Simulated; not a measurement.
# RbBrF4 (layers cut from the bulk crystal): band gap by G0W0 on PBE, part 2 of 2

How far does one-shot GW move the PBE gap of RbBrF4 (layers cut from the bulk crystal)?

PBE, then G0W0 on it, plane waves, PAW. Known limits of the many-body steps: not at the basis limit; coarse mesh for a sheet; no spin-orbit coupling.

So far: Starting point; Relaxing the structure.

### 3. Bands along the symmetry lines

Levels along a band path, at the cheap level, show where the edges lie and whether the meshes to come will hold them.

This step: DFT, PBE, plane waves, PAW.

The cell differs from the one that the last finished run ended in (c 32.500 → 28.500 Å).

The input, input.yaml:

```yaml
crystal:
  lattice:
    - [7.1571801264, 0.0, 0.0]
    - [0.0, 7.1571801264, 0.0]
    - [0.0, 0.0, 28.5]
  atoms:
    - { symbol: F, position: [0.9767126762, 0.2443116762, 0.45385248] }
    - { symbol: F, position: [0.7556883238, 0.7443116762, 0.45385248] }
    - { symbol: F, position: [0.2556883238, 0.5232873238, 0.45385248] }
    - { symbol: F, position: [0.4767126762, 0.0232873238, 0.45385248] }
    - { symbol: Rb, position: [0.1162005, 0.8837995, 0.5] }
    - { symbol: Rb, position: [0.6162005, 0.3837995, 0.5] }
    - { symbol: Br, position: [0.1162005, 0.3837995, 0.5] }
    - { symbol: Br, position: [0.6162005, 0.8837995, 0.5] }
    - { symbol: F, position: [0.2556883238, 0.5232873238, 0.54614752] }
    - { symbol: F, position: [0.4767126762, 0.0232873238, 0.54614752] }
    - { symbol: F, position: [0.7556883238, 0.7443116762, 0.54614752] }
    - { symbol: F, position: [0.9767126762, 0.2443116762, 0.54614752] }
  periodic: [true, true, false]
kpoints:
  mp_grid: { grid: [2, 2, 1] }
  band_path:
    path: [[0, 0, 0], [0.5, 0, 0], [0.5, 0.5, 0], [0, 0.5, 0], [0, 0, 0]]
    npoints: 10
hamiltonian:
  xc: pbe
scf:
  occupations: { method: fermi_dirac, width: 0.02 }
  n_extra_bands: 8
output:
  eigenvalues: true
  forces: true
  stress: true
  write_density: true
  write_potential: true
  elf: true
  volumetric_format: npy
```

Command:

```
$ dft run input.yaml --threads 4 --pin off --max-ram 17510MiB --backend cpu --events-out ev --progress --plain --runs-dir out
```

Numbers of over 12 decimals in the logs are rounded to 6 here.

The program printed:

```text
[...]
Crystal: 12 atoms, lattice volume = 1459.919 Å³
Basis set: ecut = 420 eV, 28459 PW (Γ), exchange–correlation on 96×96×384 points (8 copies of the dense FFT grid, shifted against one another)
Bands: 52, of which v1, the nominal top of the filled ones, is band 44 counted from 1 (43 counted from 0)
Symmetry: 16 space group operations
[...]
k-points: 3 of 4
[...]
SCF iter   1: F=—  HF=-18564.832193 eV  |F-HF|=—  |Δ(HF+E_count)|=         —  Δρ=7.04e-4  dr2=9.56e-3  ethr=1.77e-3  ⟨swp⟩=15.0  Hψ=888  notcnv=0
[...]
SCF iter   6: F=-18564.838585 eV  HF=-18564.838585 eV  |F-HF|=1.02e-7  |Δ(HF+E_count)|=   1.01e-5  Δρ=2.60e-6  dr2=5.16e-8  ethr=1.14e-10  ⟨swp⟩=25.0  Hψ=1809  notcnv=0
SCF 1 converged in 6 iterations: F = -18564.838585 eV  dr2 = 5.16e-8
[...]
NSCF: frozen V_eff on 41 k-points
WARN: The output density's exchange-correlation potential varies sharply where the density is thin. Do not read a vacuum level from v_tot or v_xc, or from such a field of the output density. On a cell that repeats whose density bears no net charge and no dipole along the vacuum's axis use v_es (v_loc + v_h of the components); under efield.dipole_correction with no amplitude use v_es + v_field, which holds any externa [...]
SCF converged after 6 iterations
Free energy (F): -18564.838585 eV
[...]
Internal energy: -18564.838585 eV  (E = F + TS)
E sigma→0 (E₀):  -18564.838585 eV
Fermi energy:    -6.288610 eV
[...]
--- Forces (eV/Å), atoms counted from 1 ---
  atom   1  F      0.00574008     0.00574008    -0.00345512
  atom   2  F     -0.00574008     0.00574008    -0.00345512
  atom   3  F     -0.00574008    -0.00574008    -0.00345512
  atom   4  F      0.00574008    -0.00574008    -0.00345512
  atom   5  Rb     0.00000000    -0.00000000     0.00000000
  atom   6  Rb     0.00000000    -0.00000000     0.00000000
  atom   7  Br    -0.00000000     0.00000000     0.00000000
  atom   8  Br    -0.00000000     0.00000000     0.00000000
  atom   9  F     -0.00574008    -0.00574008     0.00345512
  atom  10  F      0.00574008    -0.00574008     0.00345512
  atom  11  F     -0.00574008     0.00574008     0.00345512
  atom  12  F      0.00574008     0.00574008     0.00345512
  max |Σ_I F_I| component: 2.60e-18 eV/Å
--- 2D stress c σ (N/m, compression-positive) ---
        0.208937       0.000000       0.000000
        0.000000       0.208937       0.000000
        0.000000       0.000000       0.000000
  P = ½ c Tr σ = 0.2089 N/m
--- Band table (eV) ---
  k-point 0: bands = [... 40 lower, -9.3378, -9.2133, -8.0800, -8.0800, -4.5254, -4.1707, -3.8888, -3.8888, ... 4 higher]
  k-point 1: bands = [... 40 lower, -9.2594, -9.2594, -8.0977, -8.0977, -4.3611, -4.3611, -3.9438, -3.9438, ... 4 higher]
  k-point 2: bands = [... 40 lower, -9.2584, -9.2584, -8.1096, -8.1096, -4.3741, -4.3741, -3.9832, -3.9832, ... 4 higher]
  ° read free of the cell's end (the report's vacuum.weakly_bound_levels)
```

The job ended after 26 s (4 threads of Arm Neoverse V1, shared host; peak memory 2.7 GiB; 100 s of CPU time).

This step gave:

- filled bands: 44
- gap: 3.555 eV
- valence top at: Γ
- conduction bottom at: Γ
- least direct gap: 3.555 eV
- cell height: 28.50 Å
- thickness between outer atoms: 2.630 Å
- ionisation potential (top face): 8.080 eV
- electron affinity (top face): 4.525 eV

The gap is direct, at Γ.

Electronic bands along the path, in eV, zero at the top of the highest nominally filled band:

```csv
point,band 41,band 42,band 43,band 44,band 45,band 46,band 47,band 48
Γ,-1.26,-1.13,0.00,0.00,3.55,3.91,4.19,4.19
halfway,-1.23,-1.15,-0.01,-0.01,3.60,3.85,4.16,4.17
X,-1.18,-1.18,-0.02,-0.02,3.72,3.72,4.14,4.14
halfway,-1.18,-1.18,-0.02,-0.02,3.71,3.71,4.12,4.12
S,-1.18,-1.18,-0.03,-0.03,3.71,3.71,4.10,4.10
halfway,-1.18,-1.18,-0.02,-0.02,3.71,3.71,4.12,4.12
Y,-1.18,-1.18,-0.02,-0.02,3.72,3.72,4.14,4.14
halfway,-1.23,-1.15,-0.01,-0.01,3.60,3.85,4.16,4.17
Γ,-1.26,-1.13,0.00,0.00,3.55,3.91,4.19,4.19
```

ELF in the ca plane at fractional y = 0.384, with atoms of Rb and Br within 0.2 Å of it. It is the smooth field of the valence electrons, not physical close to the nuclei.

Ten even steps from '0' (0.00) to '9' (0.87), each cell a mean:
```
00000000000001245323662245420000000000000000
00000000000000234311110134310000000000000000
00000000000000112100000012100000000000000000
00000000000000000002432000000000000000000000
00000000000000000158998410000000000000000000
00000000000000001599999841000000000000000000
00000000000000003798349972000000000000000000
00000000000000003898239972000000000000000000
00000000000000001699899851000000000000000000
00000000000000000158998510000000000000000000
00000000000000000002442000000000000000000000
00000000000000112100000012100000000000000000
00000000000000234310110134310000000000000000
00000000000001245323662245420000000000000000
00000000000000133337996333210000000000000000
00000000000000011256347411000000000000000000
00000000000000000153004410000000000000000000
00000000000000001256337411000000000000000000
00000000000000133237997333210000000000000000
```
Columns run along c (16.0 Å, from fractional 0.24 to 0.80 of the cell), rows up along a (7.2 Å). Atoms in or near the plane, at fractional coordinates: Rb at (0.50, 0.62), Br at (0.50, 0.12).

Valence density in the ca plane at fractional y = 0.384, with atoms of Rb and Br within 0.2 Å of it. It is the smooth field of the valence electrons, not physical close to the nuclei.

Values in e/Å³, 10 rows by 16 columns, each cell a mean:
```
0.0 0.0 0.0 0.0 0.0 0.0 0.1 0.2 0.2 0.2 0.0 0.0 0.0 0.0 0.0 0.0
0.0 0.0 0.0 0.0 0.0 0.0 0.0 0.1 0.1 0.0 0.0 0.0 0.0 0.0 0.0 0.0
0.0 0.0 0.0 0.0 0.0 0.0 0.0 0.5 0.9 0.1 0.0 0.0 0.0 0.0 0.0 0.0
0.0 0.0 0.0 0.0 0.0 0.0 0.0 1.3 1.7 0.3 0.0 0.0 0.0 0.0 0.0 0.0
0.0 0.0 0.0 0.0 0.0 0.0 0.0 0.9 1.5 0.2 0.0 0.0 0.0 0.0 0.0 0.0
0.0 0.0 0.0 0.0 0.0 0.0 0.0 0.1 0.2 0.0 0.0 0.0 0.0 0.0 0.0 0.0
0.0 0.0 0.0 0.0 0.0 0.0 0.1 0.1 0.1 0.1 0.0 0.0 0.0 0.0 0.0 0.0
0.0 0.0 0.0 0.0 0.0 0.0 0.2 0.5 0.7 0.2 0.0 0.0 0.0 0.0 0.0 0.0
0.0 0.0 0.0 0.0 0.0 0.0 0.1 0.7 0.7 0.3 0.0 0.0 0.0 0.0 0.0 0.0
0.0 0.0 0.0 0.0 0.0 0.0 0.1 0.6 0.9 0.3 0.0 0.0 0.0 0.0 0.0 0.0
```
Columns run along c (16.0 Å, from fractional 0.22 to 0.78 of the cell), rows up along a (7.2 Å). Atoms in or near the plane, at fractional coordinates: Rb at (0.50, 0.62), Br at (0.50, 0.12).

### 4. One-shot GW

G0W0 replaces the xc potential by the self-energy, built once from these orbitals. Only a window of levels is corrected, while the sums run over the empty bands that the input names.

This step: G0W0 on PBE, plane waves, PAW.

input.yaml, the sections that differ from step 3:

```yaml
kpoints:
  mp_grid: { grid: [2, 2, 1] }
scf:
  occupations: { method: fixed }
  convergence: { dr2_threshold: 1.0e-10 }
gw:
  n_empty_bands: 1000
  ecut_chi: 45.0
  qp_bands: [v4, c4]
  qp_kpoints: band_edges
  screening: { model: contour_deformation }
# crystal, hamiltonian: as in step 3
# output: removed
```

The program printed:

```text
[...]
Crystal: 12 atoms, lattice volume = 1459.919 Å³
Basis set: ecut = 420 eV, 28459 PW (Γ)
Bands: 56, of which v1, the nominal top of the filled ones, is band 44 counted from 1 (43 counted from 0)
Symmetry: 16 space group operations
[...]
k-points: 3 of 4
[...]
SCF iter   1: F=—  HF=-18564.834381 eV  |F-HF|=—  |Δ(HF+E_count)|=         —  Δρ=7.07e-4  dr2=9.64e-3  ethr=1.77e-3  ⟨swp⟩=6.0  Hψ=684  notcnv=0  defer=30
[...]
SCF iter   8: F=-18564.838969 eV  HF=-18564.838969 eV  |F-HF|=7.28e-12  |Δ(HF+E_count)|=   1.19e-8  Δρ=6.84e-8  dr2=3.06e-11  ethr=1.00e-12  ⟨swp⟩=23.0  Hψ=1307  notcnv=0
SCF 1 converged in 8 iterations: F = -18564.838969 eV  dr2 = 3.06e-11
[...]
WARN: eigensolver did not converge (k=2): 2 band(s) unlocked after 6 eigensolves, warm-restarted (20 sweeps on the last) at ethr=1.05e-11 eV (storage-precision floor; scheduled 1.00e-12 eV) (lowest unlocked band 1047, counted from 0; max residual 2.69e-5 eV among the unlocked bands, 2.69e-5 eV over every band; other slots of this pass that fall short are told together in one closing line; warning suppressed until the next SCF loop or pass starts)
G₀W₀ screening: q 1/3
[... further progress lines ...]
SCF converged after 8 iterations
Free energy (F): -18564.838969 eV
[...]
Internal energy: -18564.838969 eV  (E = F + TS)
E sigma→0 (E₀):  -18564.838969 eV
Fermi energy:    -8.079958 eV
[...]
--- Band table (eV) ---
  k-point 0: bands = [... 40 lower, -9.3378, -9.2132, -8.0800, -8.0800, -4.5253, -4.1706, -3.8887, -3.8887, ... 8 higher]
  k-point 1: bands = [... 40 lower, -9.2593, -9.2593, -8.0977, -8.0977, -4.3610, -4.3610, -3.9437, -3.9437, ... 8 higher]
  k-point 2: bands = [... 40 lower, -9.2583, -9.2583, -8.1095, -8.1095, -4.3740, -4.3740, -3.9831, -3.9831, ... 8 higher]
  ° read free of the cell's end (the report's vacuum.weakly_bound_levels)
  °? not known for the slab's own: over its row's bound_up_to_ev there, or no deeper under its free states than its continued_xc_part_ev in size
--- G₀W₀: contour deformation, 5 samples at zero and on the imaginary axis and 1 off it, 4 q-points, 1000 empty bands' worth ---
  eigenvalues of the whole cell's RPA ε∞ on this k-mesh (on a slab, of 1 + 4πα/V) = 1.0925, 1.1828, 1.1828; static W/v taken at q = 0 is 0.885795
  band pass: the eigensolver left bands unlocked in 1 slot; of largest residual, k=2: 1 band unlocked, the lowest band 1048 (counted from 1), max residual 2.69e-5 eV over all its bands; `*` marks the rows of those k-points, and any row can be off: every row's sums read bands of every k-point
  gw.qp_kpoints: band_edges: 3 of 3 stored k-points solved, in 1 pass; an edge of the gap read off the rows below is read off those points alone
    ik  band        ε_KS         Σx   Σc(E_QP)       V_xc       Z   E_QP_lin       E_QP  E_QP is
     0    41     -9.3378   -28.1602     2.9123   -23.3342  0.8076   -11.2889   -11.2516  root
     0    42     -9.2132   -28.6734     2.9151   -23.8833  0.8070   -11.1230   -11.0883  root
     0    43     -8.0800   -27.0454     3.6096   -21.0240  0.8212   -10.5669   -10.4918  root
     0    44     -8.0800   -27.0454     3.6096   -21.0240  0.8212   -10.5669   -10.4918  root
     0    45     -4.5253   -16.1259    -1.5832   -20.4439  0.8474    -1.7427    -1.7905  root
     0    46     -4.1706   -17.3608    -1.7136   -21.9965  0.8396    -1.1814    -1.2485  root
     0    47     -3.8887   -16.9905    -1.7716   -21.6570  0.8436    -0.9216    -0.9938  root
     0    48     -3.8887   -16.9905    -1.7716   -21.6570  0.8436    -0.9216    -0.9938  root
     1    41     -9.2593   -28.5386     2.9354   -23.7110  0.8068   -11.1876   -11.1515  root
     1    42     -9.2593   -28.5386     2.9354   -23.7110  0.8068   -11.1876   -11.1515  root
     1    43     -8.0977   -26.9416     3.5940   -20.9345  0.8214   -10.5860   -10.5108  root
     1    44     -8.0977   -26.9416     3.5940   -20.9345  0.8214   -10.5860   -10.5108  root
     1    45     -4.3610   -16.6793    -1.6449   -21.1463  0.8438    -1.4833    -1.5390  root
     1    46     -4.3610   -16.6793    -1.6449   -21.1463  0.8438    -1.4833    -1.5390  root
     1    47     -3.9437   -16.7200    -1.7415   -21.3138  0.8453    -1.0258    -1.0914  root
     1    48     -3.9437   -16.7200    -1.7415   -21.3138  0.8453    -1.0258    -1.0914  root
     2    41     -9.2583   -28.5284     2.9253   -23.7125  0.8070   -11.1847   -11.1489  root *
     2    42     -9.2583   -28.5284     2.9253   -23.7125  0.8070   -11.1847   -11.1489  root *
     2    43     -8.1095   -26.8723     3.5843   -20.8759  0.8215   -10.5968   -10.5216  root *
     2    44     -8.1095   -26.8723     3.5843   -20.8759  0.8215   -10.5968   -10.5216  root *
     2    45     -4.3740   -16.5990    -1.6516   -21.0685  0.8441    -1.5007    -1.5560  root *
     2    46     -4.3740   -16.5990    -1.6516   -21.0685  0.8441    -1.5007    -1.5560  root *
     2    47     -3.9831   -16.6038    -1.7199   -21.1536  0.8460    -1.0910    -1.1532  root *
     2    48     -3.9831   -16.6038    -1.7199   -21.1536  0.8460    -1.0910    -1.1532  root *
```

Run time: 8.8 min. Hardware: 4 threads; peak memory 14 GiB.

Numbers from this step:

```
bands summed                                 : 1044
plane waves in the screening matrix          : 1003
q-points in the mesh                         : 4
G0W0 gap on the mesh                         : 8.701 eV
k of the valence top                         : 0, 0, 0
k of the conduction bottom                   : 0, 0, 0
starting gap on the mesh                     : 3.555 eV
Z at the valence top                         : 0.8212
Z at the conduction bottom                   : 0.8474
least direct G0W0 gap on the computed points : 8.701 eV
```

The gap on the mesh goes from 3.55 eV to 8.70 eV, a correction of +5.15 eV. Between the two edge states, bare exchange in place of the xc potential would open the gap by 10.34 eV, and correlation takes back 5.19 eV.

Limits: finite bands, cutoff and mesh; coarse mesh for a sheet; no spin-orbit coupling. v1 is the top filled band, c1 the lowest empty one. The levels before and after the correction (eV, zero at the valence-band top of each column):

```csv
,conduction bottom,valence top
Kohn-Sham,3.55,0.00
G0W0,8.70,0.00
```

```csv
,level,occupation,energy (eV)
Kohn-Sham,Γ v4,2,-1.258
Kohn-Sham,Γ v3,2,-1.133
Kohn-Sham,Γ v2-v1,2,0.000
Kohn-Sham,Γ c1,0,3.555
Kohn-Sham,Γ c2,0,3.909
Kohn-Sham,Γ c3-c4,0,4.191
G0W0,Γ v4,2,-0.760
G0W0,Γ v3,2,-0.596
G0W0,Γ v2-v1,2,0.000
G0W0,Γ c1,0,8.701
G0W0,Γ c2,0,9.243
G0W0,Γ c3-c4,0,9.498
```

The parts of the quasiparticle energy at the two band edges (eV; QP = start + Σx + Σc − Vxc):

```csv
run,edge,start,Σx,Σc,Vxc,Z,QP
G0W0,valence top,-8.08,-27.05,3.61,-21.02,0.82,-10.49
G0W0,conduction bottom,-4.53,-16.13,-1.58,-20.44,0.85,-1.79
```

### 5. Spin-orbit coupling

Spin-orbit coupling can split or shift the edges; a non-collinear run measures by how much.

This step: DFT, PBE with spin-orbit coupling, plane waves, PAW.

input.yaml: that of step 4 with these lines changed.

```diff
@@ -21,2 +21,5 @@
   mp_grid: { grid: [2, 2, 1] }
+  band_path:
+    path: [[0.0, 0.0, 0.0], [0.5, 0.0, 0.0], [0.5, 0.5, 0.0], [0.0, 0.5, 0.0]]
+    npoints: 1
 hamiltonian:
@@ -25,8 +28,9 @@
   occupations: { method: fixed }
-  convergence: { dr2_threshold: 1.0e-10 }
-gw:
-  n_empty_bands: 1000
-  ecut_chi: 45.0
-  qp_bands: [v4, c4]
-  qp_kpoints: band_edges
-  screening: { model: contour_deformation }
+  n_extra_bands: 16
+magnetization:
+  noncollinear: true
+  spin_orbit: true
+output:
+  eigenvalues: true
+  forces: true
+  stress: true
```

The program printed:

```text
[...]
non-collinear run that drives no moment, with spin-orbit: no starting moment large enough to seed its density (crystal.atoms[].spin), no starting occupations that ask for one, no magnetisation constraint and no magnetic field, so the semilocal B_xc is pinned to zero
Crystal: 12 atoms, lattice volume = 1459.919 Å³
Basis set: ecut = 420 eV, 28459 PW (Γ), exchange–correlation on 96×96×384 points (8 copies of the dense FFT grid, shifted against one another)
Bands: 104, of which v1, the nominal top of the filled ones, is band 88 counted from 1 (87 counted from 0)
Symmetry: 16 space group operations + 16 with time reversal
[...]
k-points: 3 of 4
Projection manifold: j_resolved (fully-relativistic pseudo-atomic orbitals)
[...]
SCF iter   1: F=—  HF=-18574.650274 eV  |F-HF|=—  |Δ(HF+E_count)|=         —  Δρ=4.25e-2  dr2=2.78e1  dr2_m=0.00e0 (ungated)  ethr=3.10e-3  |M|=0.00e0 ∫|m|=0.00e0 μB  |m|>n=0.0e0 m-floor=0.0e0 τ_xc=0.0e0  β_m=0.30  ⟨swp⟩=5.3  Hψ=619  notcnv=0  defer=34
[...]
spin=Noncollinear: Resta preconditioning applied to the charge; magnetization (m_x, m_y, m_z) channels mix plain (no charge-response kernel on spin).
SCF iter   2: F=—  HF=-18567.177585 eV  |F-HF|=—  |Δ(HF+E_count)|=    7.47e0  Δρ=1.62e-2  dr2=1.90e0  dr2_m=0.00e0 (ungated)  ethr=3.10e-3  |M|=0.00e0 ∫|m|=0.00e0 μB  |m|>n=0.0e0 m-floor=0.0e0 τ_xc=0.0e0  β_m=0.33  ⟨swp⟩=4.0  Hψ=334  notcnv=0  defer=28
[...]
site 9: m = (+0.0000, +0.0000, +0.0000) μB, |m| = 0.0000 μB  (R = 0.80 Å)
  site 10: m = (+0.0000, +0.0000, +0.0000) μB, |m| = 0.0000 μB  (R = 0.80 Å)
  site 11: m = (+0.0000, +0.0000, +0.0000) μB, |m| = 0.0000 μB  (R = 0.80 Å)
Free energy (F): -18566.618533 eV
[...]
Internal energy: -18566.618533 eV  (E = F + TS)
E sigma→0 (E₀):  -18566.618533 eV
Fermi energy:    -8.085379 eV
[...]
--- Forces (eV/Å), atoms counted from 1 ---
  atom   1  F     -0.00027657    -0.00027657    -0.00992045
  atom   2  F      0.00027657    -0.00027657    -0.00992045
  atom   3  F      0.00027657     0.00027657    -0.00992045
  atom   4  F     -0.00027657     0.00027657    -0.00992045
  atom   5  Rb     0.00000000     0.00000000     0.00000000
  atom   6  Rb     0.00000000    -0.00000000     0.00000000
  atom   7  Br    -0.00000000    -0.00000000     0.00000000
  atom   8  Br    -0.00000000    -0.00000000     0.00000000
  atom   9  F      0.00027657     0.00027657     0.00992045
  atom  10  F     -0.00027657     0.00027657     0.00992045
  atom  11  F      0.00027657    -0.00027657     0.00992045
  atom  12  F     -0.00027657    -0.00027657     0.00992045
  max |Σ_I F_I| component: 1.73e-18 eV/Å
--- 2D stress c σ (N/m, compression-positive) ---
        0.224432       0.000000       0.000000
        0.000000       0.224432       0.000000
        0.000000       0.000000       0.000000
  P = ½ c Tr σ = 0.2244 N/m
--- Band table (eV) ---
  k-point 0: bands = [... 84 lower, -8.0893, -8.0893, -8.0854, -8.0854, -4.5485, -4.5485, -4.2198, -4.2198, ... 12 higher]
  k-point 1: bands = [... 84 lower, -8.1051, -8.1051, -8.1051, -8.1051, -4.3956, -4.3956, -4.3956, -4.3956, ... 12 higher]
  k-point 2: bands = [... 84 lower, -8.1169, -8.1169, -8.1169, -8.1169, -4.4101, -4.4101, -4.4101, -4.4101, ... 12 higher]
  ° read free of the cell's end (the report's vacuum.weakly_bound_levels)
[key lines of the parts left out:]
SCF converged after 8 iterations
Magnetization: |M| = 0.0000 μB,  M = (+0.0000, +0.0000, +0.0000) μB
```

Elapsed: 91 s, on 4 threads; peak memory 5.9 GiB.

Numbers from this step:

```yaml
gap: 3.537 eV
valence_top_at: Γ
conduction_bottom_at: Γ
least_direct_gap: 3.537 eV
cell_height: 28.50 Å
thickness_between_outer_atoms: 2.630 Å
ionisation_potential_top_face: 8.085 eV
electron_affinity_top_face: 4.548 eV
```

The gap stands −0.02 eV against PBE.

With spin-orbit coupling the PBE gap goes from 3.555 eV to 3.537 eV, a change of −0.018 eV, read at the same corners and edge points and on the mesh. Added to the G0W0 gap, 8.701 eV, it gives 8.684 eV.

### 6. Outcome

```
PBE gap                    : 3.55 eV, direct
G0W0 gap on the mesh       : 8.70 eV, from k = Γ to k = Γ
with the spin-orbit change : 8.68 eV
GW settings                : 2×2×1 mesh, 1000 empty bands, screening to 45 eV
known limits               : not at the basis limit; coarse mesh for a sheet
```

In words: G0W0 changes the gap by +5.15 eV, from 3.55 eV to 8.70 eV on the mesh: the valence edge shifts by −2.41 eV and the conduction edge by +2.73 eV on the run's own scale; in a sheet such absolute shifts are far from their band limit. Z is 0.82 and 0.85 at the edges, as usual for well-defined quasiparticles. The GW step took 8.8 min, about 20 times the 26 s of the PBE step. Bands and cutoff are finite, so the gap is not at the basis limit. The miss can reach some tenths of an eV and take either sign; the mesh is an error of its own. The mesh in the plane is coarse for a sheet; gap and any exciton binding can still move on denser ones.

[Paths, hosts, dates, memory and timing lines, banners, echoed tables and standing remarks are left out of the program output.]

[Logs are printed without paths, hosts, clocks, repeated set-up lines and the standing remarks that a program may print on its own settings, such as how far it seeks lower states.]

[Runs of the session that timed out or met a known fault of the program may be left out.]

[Cells called generated may have been cut or substituted from an entry of the Crystallography Open Database or the Materials Project.]

[Hosts, paths, dates, database ids (printed as entryN), source tags and the programs' standing remarks are cut or masked in the printed files.]
